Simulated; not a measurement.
# Charge state +1 of H_i (bond centre, by O) in K2MoO4 (C2/m), part 2 of 2

Aim: the structure, spin and electronic states of H_i (bond centre, by O) in K2MoO4 (C2/m) with charge +1. The model is a cell of 56 host atoms with 1 H put in.

Plane-wave PAW DFT, PBEsol; relaxation and single points of a defect supercell at fixed charge in a uniform background.

So far: The structure; Geometry, PBEsol.

### 2. Geometry, PBEsol (continued)

Level of this step: plane-wave PAW DFT, PBEsol; relaxation of all atoms of a defect supercell at fixed charge in a uniform background.

The steps of the relaxation:

```
step  energy less that of the first step (eV)  largest force component (eV/Å)
   1                                   0.0000                         98.4701
   2                                 -19.6301                         15.4844
   3                                 -23.3139                          8.3488
   4                                 -24.8107                          3.1326
   5                                 -25.3445                          2.7923
   6                                 -25.9000                          3.2045
   7                                 -26.6314                          4.2181
   8                                 -27.7794                          4.4151
   9                                 -28.8412                          3.1438
  10                                 -29.5218                          2.3827
  11                                 -29.8393                          0.7501
  12                                 -29.9023                          1.3240
  13                                 -29.9701                          0.5492
  14                                 -29.9860                          0.2717
  15                                 -29.9951                          0.0894
  16                                 -29.9891                          0.1738
  17                                 -29.9990                          0.0398
  18                                 -29.9992                          0.0631
  19                                 -30.0008                          0.0303
  20                                 -30.0009                          0.0564
  21                                 -30.0011                          0.0162
  22                                 -30.0011                          0.0162
```

Relaxation step 16 was tried and not accepted.

The atoms that moved most (Å, from the sites as typed, ahead of the random displacement, the mean shift of all atoms taken out):

```
atom      dx      dy      dz  length
 H57  -1.324  -0.675  -0.956   1.768
 O25   0.412   0.028   0.036   0.414
 O29  -0.347   0.060   0.000   0.353
 O43   0.028   0.329   0.105   0.347
  K1   0.085  -0.310  -0.117   0.342
  K5  -0.078  -0.305   0.125   0.339
 O46   0.050   0.264  -0.047   0.273
 O50   0.090  -0.154   0.063   0.189
```

The largest force component ends at 0.0162 eV/Å, within the tolerance of 0.02 eV/Å. The energy fell by 30.00 eV, counted from the randomly displaced start.

Neighbours of H57 at the end:

```
atom  distance (Å)
 O29         1.107
 O25         1.342
Mo23         2.482
Mo18         2.596
  K5         2.686
  K1         2.687
 O43         3.034
 O46         3.040
```

### 3. Single point on the relaxed structure

The relaxed structure is kept and the sampling changed to a 2×2×2 shifted mesh. This run also reports how far each state near the gap is spread.

The sampling is now a 2×2×2 shifted mesh.

qp1.point/input.yaml

```yaml
crystal:
  checkpoint: "../qp1.relax.run"
  host: checkpoint
total_charge: 1
basis:
  ecutwfc: 420
  xc_grid: 2
hamiltonian:
  xc: pbesol
kpoints:
  mp_grid: { grid: [2, 2, 2], shift: [0.5, 0.5, 0.5] }
scf:
  occupations: { method: fermi_dirac, width: 0.01 }
  max_iter: 60
output:
  forces: true
  eigenvalues: true
  charged_corrections:
    epsilon: [2.71, 2.75, 2.72]
    static_epsilon: [[6.43, 0.0, -0.24], [0.0, 13.84, 0.0], [-0.24, 0.0, 5.46]]
    defect_position: [0.436133, 0.714567, 0.4445]
  eigenstates: { localisation: true }
  populations: true
  band_densities: [{ bands: [v1, v1] }, { bands: [c1, c1] }]
  write_density: true
  write_potential: true
  volumetric_format: npy
  elf: true
checkpoint:
  read: "../qp1.relax.run"
  write: "../qp1.point.run"
  compress: false
  write_wavefunctions: false
  write_every: 100000
```

On the command line:

```bash
$ dft run input.yaml --threads 4 --pin off --max-ram 7536MiB --backend cpu --events-out ev --progress --plain --runs-dir out
```

Numbers of over 12 decimals in the logs are rounded to 6 here.

Output:

```text
[...]
crystal.checkpoint: the structure is that of <dir>, a `relax` run, at its step 22: its result, under pbesol at a charge of 1 e; 57 atoms read, 0 with a starting moment; crystal.structure_sha256 for this input is
[...]
Crystal: 57 atoms, lattice volume = 1005.578 Å³
Basis set: ecut = 420 eV, 19613 PW (Γ), exchange–correlation on 144×160×192 points (8 copies of the dense FFT grid, shifted against one another)
Bands: 281, of which v1, the nominal top of the filled ones, is band 224 counted from 1 (223 counted from 0)
Symmetry: 1 space group operations
[...]
k-points: 4 of 8 (time reversal used)
[...]
SCF iter   6: F=-81442.853369 eV  HF=-81442.853369 eV  |F-HF|=2.97e-9  |Δ(HF+E_count)|=   9.81e-9  Δρ=1.18e-6  dr2=1.64e-8  ethr=2.23e-11  ⟨swp⟩=6.5  Hψ=6321  notcnv=0
SCF 1 converged in 6 iterations: F = -81442.853369 eV  dr2 = 1.64e-8
[...]
SCF converged after 6 iterations
Free energy (F): -81442.853369 eV
[...]
Internal energy: -81442.853369 eV  (E = F + TS)
E sigma→0 (E₀):  -81442.853369 eV
Fermi energy:    5.444290 eV
[...]
--- Forces (eV/Å), atoms counted from 1 ---
  atom   1  K     -0.00216840    -0.00176217     0.00016497
  atom   2  K     -0.00240348     0.00103594     0.00073671
  [... 2 atoms left out ...]
  atom   5  K      0.00407745    -0.00047716    -0.00182974
  [... 3 atoms left out ...]
  atom   9  K      0.00097609    -0.00477353     0.00000768
  [... 4 atoms left out ...]
  atom  14  K      0.00157642     0.00072916    -0.00061591
  [... 8 atoms left out ...]
  atom  23  Mo    -0.00219929    -0.00572815     0.00838871
  [... 1 atom left out ...]
  atom  25  O     -0.00654132     0.00003599    -0.00286851
  [... 3 atoms left out ...]
  atom  29  O      0.01514474    -0.00385208     0.00203919
  [... 6 atoms left out ...]
  atom  36  O     -0.00453699     0.00440387    -0.00247815
  [... 6 atoms left out ...]
  atom  43  O     -0.00006260     0.00191519    -0.00267133
  [... 11 atoms left out ...]
  atom  55  O      0.00684219     0.00173760    -0.00010702
  [... 1 atom left out ...]
  atom  57  H     -0.00447427     0.00099184    -0.00128967
  max |Σ_I F_I| component: 1.25e-5 eV/Å
--- Charged-cell corrections in eV (Makov–Payne, q = +1.000 e, ε = [2.710, 2.750, 2.720] of the electrons, [[6.430, 0.000, -0.240], [0.000, 13.840, 0.000], [-0.240, 0.000, 5.460]] with the ions) ---
[...]
F Makov-Payne    = n/a  (the rows are of the electrons' constant alone; dft place-levels tells what screens the charge)
[...]
--- Band table (eV) ---
[...]
[... further k-points left out ...]
--- Löwdin populations: 57 sites ---
  site symbol       q [e]
     0      K      8.1792
     1      K      8.1860
  [... 2 atoms left out ...]
     4      K      8.1796
  [... 3 atoms left out ...]
     8      K      8.1833
  [... 4 atoms left out ...]
    13      K      8.1831
  [... 8 atoms left out ...]
    22     Mo     12.4178
  [... 1 atom left out ...]
    24      O      6.7058
  [... 3 atoms left out ...]
    28      O      6.6919
  [... 6 atoms left out ...]
    35      O      6.6202
  [... 6 atoms left out ...]
    42      O      6.6262
  [... 11 atoms left out ...]
    54      O      6.6277
  [... 1 atom left out ...]
    56      H      0.6671
  spilling = 0.005837 (of n_electrons = 448.000000)
--- Band densities, each state counted as filled ---
  window                                       electrons  max residual (eV)  cut levels
  bands: [v1, v1]                               2.000000             1.9e-9           0
  bands: [c1, c1]                               2.000000             3.4e-5           0
```

Wall time 99 s (4 threads of Arm Neoverse V1, shared host); peak memory 5 GiB.

Under PBEsol at a 2×2×2 shifted mesh the largest force component on this structure is 0.02 eV/Å.

States next to the filling edge at the first k-point, on the run's own zero (eigenstates.tsv). The participation number counts the atoms that a state is spread over, of 57; bands count from 0.

```
spin  band  energy (eV)  occupation  participation  largest share on  share
both   218        3.374        2.00           18.6               O52   0.10
both   219        3.378        2.00           17.4               O56   0.11
both   220        3.418        2.00           18.4               O48   0.10
both   221        3.451        2.00           18.2               O56   0.10
both   222        3.482        2.00            9.3               O52   0.18
both   223        3.518        2.00           14.5               O56   0.12
both   224        7.339        0.00            3.9              Mo23   0.47
both   225        7.455        0.00            3.3              Mo23   0.52
both   226        7.767        0.00            3.5              Mo18   0.50
both   227        7.842        0.00            4.1              Mo18   0.45
both   228        8.127        0.00           14.7              Mo22   0.18
```

Under PBEsol at the first k-point of a 2×2×2 shifted mesh, the highest filled state is spread over 14 of 57 atoms, and the lowest empty one, 3.82 eV above it, is spread over 4 of 57 atoms.

Valence electrons by atom (Löwdin), nearest atoms first, with the excess over far atoms of the same element, which can also hold differences between inequivalent host sites (the log counts sites from 0):

```
atom  distance from the centre (Å)  electrons  excess
 O29                          0.89      6.692  -0.012
Mo23                          1.01     12.418  -0.036
 H57                          1.77      0.667       -
 O55                          2.15      6.628  -0.076
 O36                          2.29      6.620  -0.084
 O43                          2.40      6.626  -0.078
 O25                          3.04      6.706   0.002
  K9                          3.12      8.183  -0.001
```

Smooth density of the highest filled band in the ac plane at fractional y = 0.715, through the centre, with atoms of Mo and O within 0.45 Å of it.

Ten steps, logarithmic in the rise over the least value, from '0' (0.00 Å⁻³) to '9' (0.15 Å⁻³), each cell a mean:
```
210000136863110001110014686
100000137995210025542012453
000000026996302468963000111
000000013443103687542000000
000000000000001343000000000
000000000000000110000000000
000000000000000000000013431
000111000000000000000026753
000122100000000000000003432
000355310000000000000000000
000233210000000000000000000
100000000000000000000001233
300000000000000000000001355
200000000000000000000001233
000000000000000011110000011
000000000000000001000000000
000000000000000000000000000
000000000000000000000000111
000010000000000000000003442
101231000000000000000124653
001344200000000111000122332
001577420000001222100010000
101354310000001232100000000
210011012332000110000012452
```
Columns run along a (9.6 Å), rows up along c (13.7 Å). Atoms in or near the plane, at fractional coordinates: Mo at (0.54, 0.48), Mo at (0.52, 0.98), O at (0.37, 0.41), O at (0.35, 0.92), O at (0.15, 0.09), O at (0.67, 0.39), O at (0.63, 0.86).

Smooth density of the lowest empty band in the ac plane at fractional y = 0.715, through the centre, with atoms of Mo and O within 0.45 Å of it.

Ten steps, logarithmic in the rise over the least value, from '_' (0.00 Å⁻³) to '@' (0.46 Å⁻³), each cell a mean:
```
______________________________________________________
______________________________________________________
______________________________________________________
______________________________________________________
______________________________________________________
______________________________________________________
______________________________________________________
______________________________________________________
______________________________________________________
______________________________________________________
______________________..__..==++::____________________
____________________::==****%%@@**..__________________
____________________::**@@@@@@%%++::__________________
______________::==++----++##%%##::::++==--..__________
______________..==++==..::++##++::**##++--..__________
__________________..::____::::__--####::______________
__________________....__________..--::..______________
______________________________________________________
______________________________________________________
______________________________________________________
______________________________________________________
______________________________________________________
______________________________________________________
______________________________________________________
```
Columns run along a (9.6 Å), rows up along c (13.7 Å). Atoms in or near the plane, at fractional coordinates: Mo at (0.54, 0.48), Mo at (0.52, 0.98), O at (0.37, 0.41), O at (0.35, 0.92), O at (0.15, 0.09), O at (0.67, 0.39), O at (0.63, 0.86).

Electrostatic potential energy in the ac plane at fractional y = 0.715, through the centre, with atoms of Mo and O within 0.45 Å of it. With pseudopotentials it is smooth inside the atoms' cores, unlike the true potential.

Values in eV, 13 rows by 16 columns, each cell a mean:
```
  6   9   9  10   4 -22 -18 -32 -42 -32  -2   9  10  10   6  -8
  7   3   1   7   6  -9  -2   3  -2 -18 -34  -2  10   9   9   9
  5  -9 -12   2   8   8   8   8   9   7   3   9   9   9   9   8
  8   7   7   8   8   7   6   7   8   8   7   7   9   6   1   9
 -3   4  -5  -1  10   9   8   9   9   8   8   8   9  -1 -13  -2
-31  -4   0   4  10   9   8   6   3   4   7   9  10   8   0 -27
 -2   7   9  10  10   8   3 -21 -39 -35  -5   8  10  10   6 -11
  8   8   8   9   7 -25 -28 -14 -27 -24 -25 -12   9  10  10   9
 -3 -17  -7   6   8  -2  -2   7   7   5 -13  -6   9   9   9   7
 -1 -12  -3   7   8   8   7   8   8   8   8   8   9  10   9   8
  6   7   6   8  10   9   8   8   8   8   6   7   9  -4 -13   6
-20  -2 -17  -4  10  10   9   9   9   9   9   9  10   7  -2 -19
-15   3   8  10  10   9   6 -10 -22 -12   5   9  10   9   1 -22
```
Columns run along a (9.6 Å; values clipped at the 3rd and 97th percentile), rows up along c (13.7 Å). Atoms in or near the plane, at fractional coordinates: Mo at (0.54, 0.48), Mo at (0.52, 0.98), O at (0.37, 0.41), O at (0.35, 0.92), O at (0.15, 0.09), O at (0.67, 0.39), O at (0.63, 0.86).

### 4. One more run at this charge

The same structure is run with another model, to see what that does to the forces and levels; the change is named below.

qp1.try0/input.yaml

```yaml
crystal:
  lattice:
    - [-3.24276049, 6.0559037, 6.76040207]
    - [9.04886798, 0.0, 6.73828767]
    - [12.29162847, 6.0559037, -0.0221144]
  atoms:
    - { symbol: K, position: [0.10214502, 0.64463116, 0.34715013] }
    - { symbol: K, position: [0.13991573, 0.62507495, 0.86602928] }
[... 2 atom lines left out ...]
    - { symbol: K, position: [0.34717998, 0.90574433, 0.10297587] }
[... 3 atom lines left out ...]
    - { symbol: K, position: [0.20450496, 0.05242004, 0.29415616] }
[... 4 atom lines left out ...]
    - { symbol: K, position: [0.29003242, 0.45353993, 0.70634558] }
[... 8 atom lines left out ...]
    - { symbol: Mo, position: [0.53924061, 0.69627389, 0.47857503] }
[... 1 atom line left out ...]
    - { symbol: O, position: [0.40192628, 0.52808807, 0.36455647] }
[... 3 atom lines left out ...]
    - { symbol: O, position: [0.36601989, 0.70787663, 0.40571581] }
[... 6 atom lines left out ...]
    - { symbol: O, position: [0.59239085, 0.49381106, 0.65817147] }
[... 1 atom line left out ...]
    - { symbol: O, position: [0.1581078, 0.77857432, 0.57958358] }
[... 4 atom lines left out ...]
    - { symbol: O, position: [0.66831984, 0.70774296, 0.38654071] }
[... 11 atom lines left out ...]
    - { symbol: O, position: [0.51593396, 0.86484273, 0.46491121] }
[... 1 atom line left out ...]
    - { symbol: H, position: [0.38204282, 0.62599998, 0.38766363] }
  host:
    repeats: [1, 1, 1]
    atoms:
      - { symbol: K, position: [0.13761593, 0.62723073, 0.36238407] }
      - { symbol: K, position: [0.13761593, 0.62723073, 0.86238407] }
      # ... 54 more atoms of the perfect host
total_charge: 1
basis:
  ecutwfc: 420
  xc_grid: 2
hamiltonian:
  xc: lda
kpoints:
  mp_grid: { grid: [1, 1, 1], shift: [0.25, 0.25, 0.25] }
scf:
  occupations: { method: fixed }
  mixing: { preconditioner: kerker_dos }
  max_iter: 60
output:
  forces: true
  eigenvalues: true
  charged_corrections:
    epsilon: [2.71, 2.75, 2.72]
    static_epsilon: [[6.43, 0.0, -0.24], [0.0, 13.84, 0.0], [-0.24, 0.0, 5.46]]
    defect_position: [0.436133, 0.714567, 0.4445]
```

Output:

```text
[...]
Crystal: 57 atoms, lattice volume = 1005.578 Å³
Basis set: ecut = 420 eV, 19613 PW (Γ), exchange–correlation on 144×160×192 points (8 copies of the dense FFT grid, shifted against one another)
Bands: 281, of which v1, the nominal top of the filled ones, is band 224 counted from 1 (223 counted from 0)
Symmetry: 1 space group operations
[...]
k-points: 1
[...]
SCF iter   1: F=—  HF=-80510.492718 eV  |F-HF|=—  |Δ(HF+E_count)|=         —  Δρ=1.27e-2  dr2=1.72e0  ethr=1.77e-3  ⟨swp⟩=5.0  Hψ=940  notcnv=0  defer=53
[...]
SCF iter   3: F=—  HF=-80510.152205 eV  |F-HF|=—  |Δ(HF+E_count)|=   4.12e-2  Δρ=2.41e-3  dr2=6.12e-2  ethr=5.34e-5  ⟨swp⟩=2.0  Hψ=404  notcnv=0  defer=34
automatic band count: iteration 3 solves 260 bands in place of 281: the levels show a gap, and the empty bands left out lie too high to hold charge; the band table lists the bands solved (type scf.n_extra_bands for more)
SCF iter   4: F=—  HF=-80510.134399 eV  |F-HF|=—  |Δ(HF+E_count)|=   1.78e-2  Δρ=6.60e-4  dr2=1.44e-2  ethr=1.37e-5  ⟨swp⟩=3.0  Hψ=327  notcnv=0  defer=34
[...]
SCF iter  21: F=-80510.129456 eV  HF=-80510.129456 eV  |F-HF|=7.06e-8  |Δ(HF+E_count)|=   4.08e-8  Δρ=1.19e-6  dr2=8.90e-8  ethr=2.23e-11  ⟨swp⟩=12.0  Hψ=1122  notcnv=0
SCF 1 converged in 21 iterations: F = -80510.129456 eV  dr2 = 8.90e-8
[...]
SCF converged after 21 iterations
Free energy (F): -80510.129456 eV
[...]
Internal energy: -80510.129456 eV  (E = F + TS)
E sigma→0 (E₀):  -80510.129456 eV
Fermi energy:    3.228865 eV
[...]
--- Forces (eV/Å), atoms counted from 1 ---
  atom   1  K     -0.00544423    -0.03385277     0.01777005
  atom   2  K     -0.00175634     0.00186371     0.03435119
  [... 2 atoms left out ...]
  atom   5  K      0.00307839    -0.03566066    -0.01971263
  [... 3 atoms left out ...]
  atom   9  K      0.01802656    -0.01015800    -0.00367363
  [... 4 atoms left out ...]
  atom  14  K      0.01922673     0.00172591     0.00219128
  [... 8 atoms left out ...]
  atom  23  Mo     0.02666497     0.02193931    -0.00342919
  [... 1 atom left out ...]
  atom  25  O      0.04274055     0.20660312    -0.12831639
  [... 3 atoms left out ...]
  atom  29  O      0.01063015     0.21171835     0.15301309
  [... 6 atoms left out ...]
  atom  36  O     -0.03537500    -0.18248208     0.15067379
  [... 6 atoms left out ...]
  atom  43  O      0.19521972    -0.02276476    -0.13374875
  [... 11 atoms left out ...]
  atom  55  O     -0.20184470     0.02529525    -0.14378947
  [... 1 atom left out ...]
  atom  57  H     -0.05803111    -0.04349325    -0.02874707
  max |Σ_I F_I| component: 1.59e-5 eV/Å
[...]
--- Band table (eV) ---
[...]
```

Run time: 32 s. Hardware: 4 threads; peak memory 1.7 GiB; 2 min of CPU time.

The change under test: scf.mixing.preconditioner = "kerker_dos" and hamiltonian.xc = "lda" (was "pbesol"). Keys that steer the run, such as step limits, occupations and the start, can differ too, as the input shows.

With another functional, other potentials or another cell content the total energies don't compare. The largest force component is 0.212 eV/Å, against 0.016 at the end of the first run.

From the caveats of place-levels on the PBEsol run of this state at a 2×2×2 shifted mesh, each cut to its opening words:

- charge +1: it parts from the run at its places by a charge that spreads by about 2.4 Å along one vector (1.3 Å or more is wide), by its potential at epsilon [2.71, 2.75, [...]
- charge +1: its displacements don't fall off away from the defect: farther atoms stand 0.08 Å off the host's places

### 5. Outcome

```
charge                                                                 : +1
total moment                                                           : none, the run has no spin polarisation
energy gained in the first finished relaxation of this state as set up : 30.00 eV, from the start as set up
largest displacement from the places given at the start                : 1.77 Å
neighbours of H57                                                      : O 1.11, O 1.34, Mo 2.48, Mo 2.60, K 2.69, K 2.69 Å
highest filled state at the first k-point                              : spread over 14 of 57 atoms
lowest empty state at the first k-point                                : 3.82 eV above it, spread over 4 of 57 atoms
```

In words: At charge +1 the cell relaxes by 30.00 eV from its start (a figure that depends in part on that start) in its first finished relaxation; after the last one (PBEsol) atoms stand up to 1.77 Å from the places given at the start; at the first k-point the highest filled state is spread over 14 of 57 atoms and the lowest empty one lies 3.82 eV above it. place-levels (PBEsol) holds charge +1 at 0 μB, and puts (+1/0) at 3.62 eV above the valence top, with a gap of 4.33 eV. The energy fell by 30.001 eV from the randomly displaced start; against the sites as typed, H57 ends farthest off, by 1.77 Å, once the mean shift is taken out. H57 ends 1.77 Å from where it was put, so the defect's name tells the start alone. Against a neutral run at the same places, place-levels reads the difference in charge as wide (2.45 Å where it is widest against the cell, wide from 1.32 Å); the carrier so read can be that of either run. Limits: PBEsol makes the gap too small and tends to spread out bound carriers.

[Logs are printed without paths, hosts, clocks, repeated set-up lines and the standing remarks that a program may print on its own settings, such as how far it seeks lower states.]

[Hosts, paths, dates, database ids (printed as entryN), source tags and the programs' standing remarks are cut or masked in the printed files.]

[A defect's name tells the site on which it was built; relaxed atoms can leave that site.]

[For some hosts the program warned that the k-mesh of the response run may be too coarse for force constants and the static dielectric constant; such warnings are not shown here.]
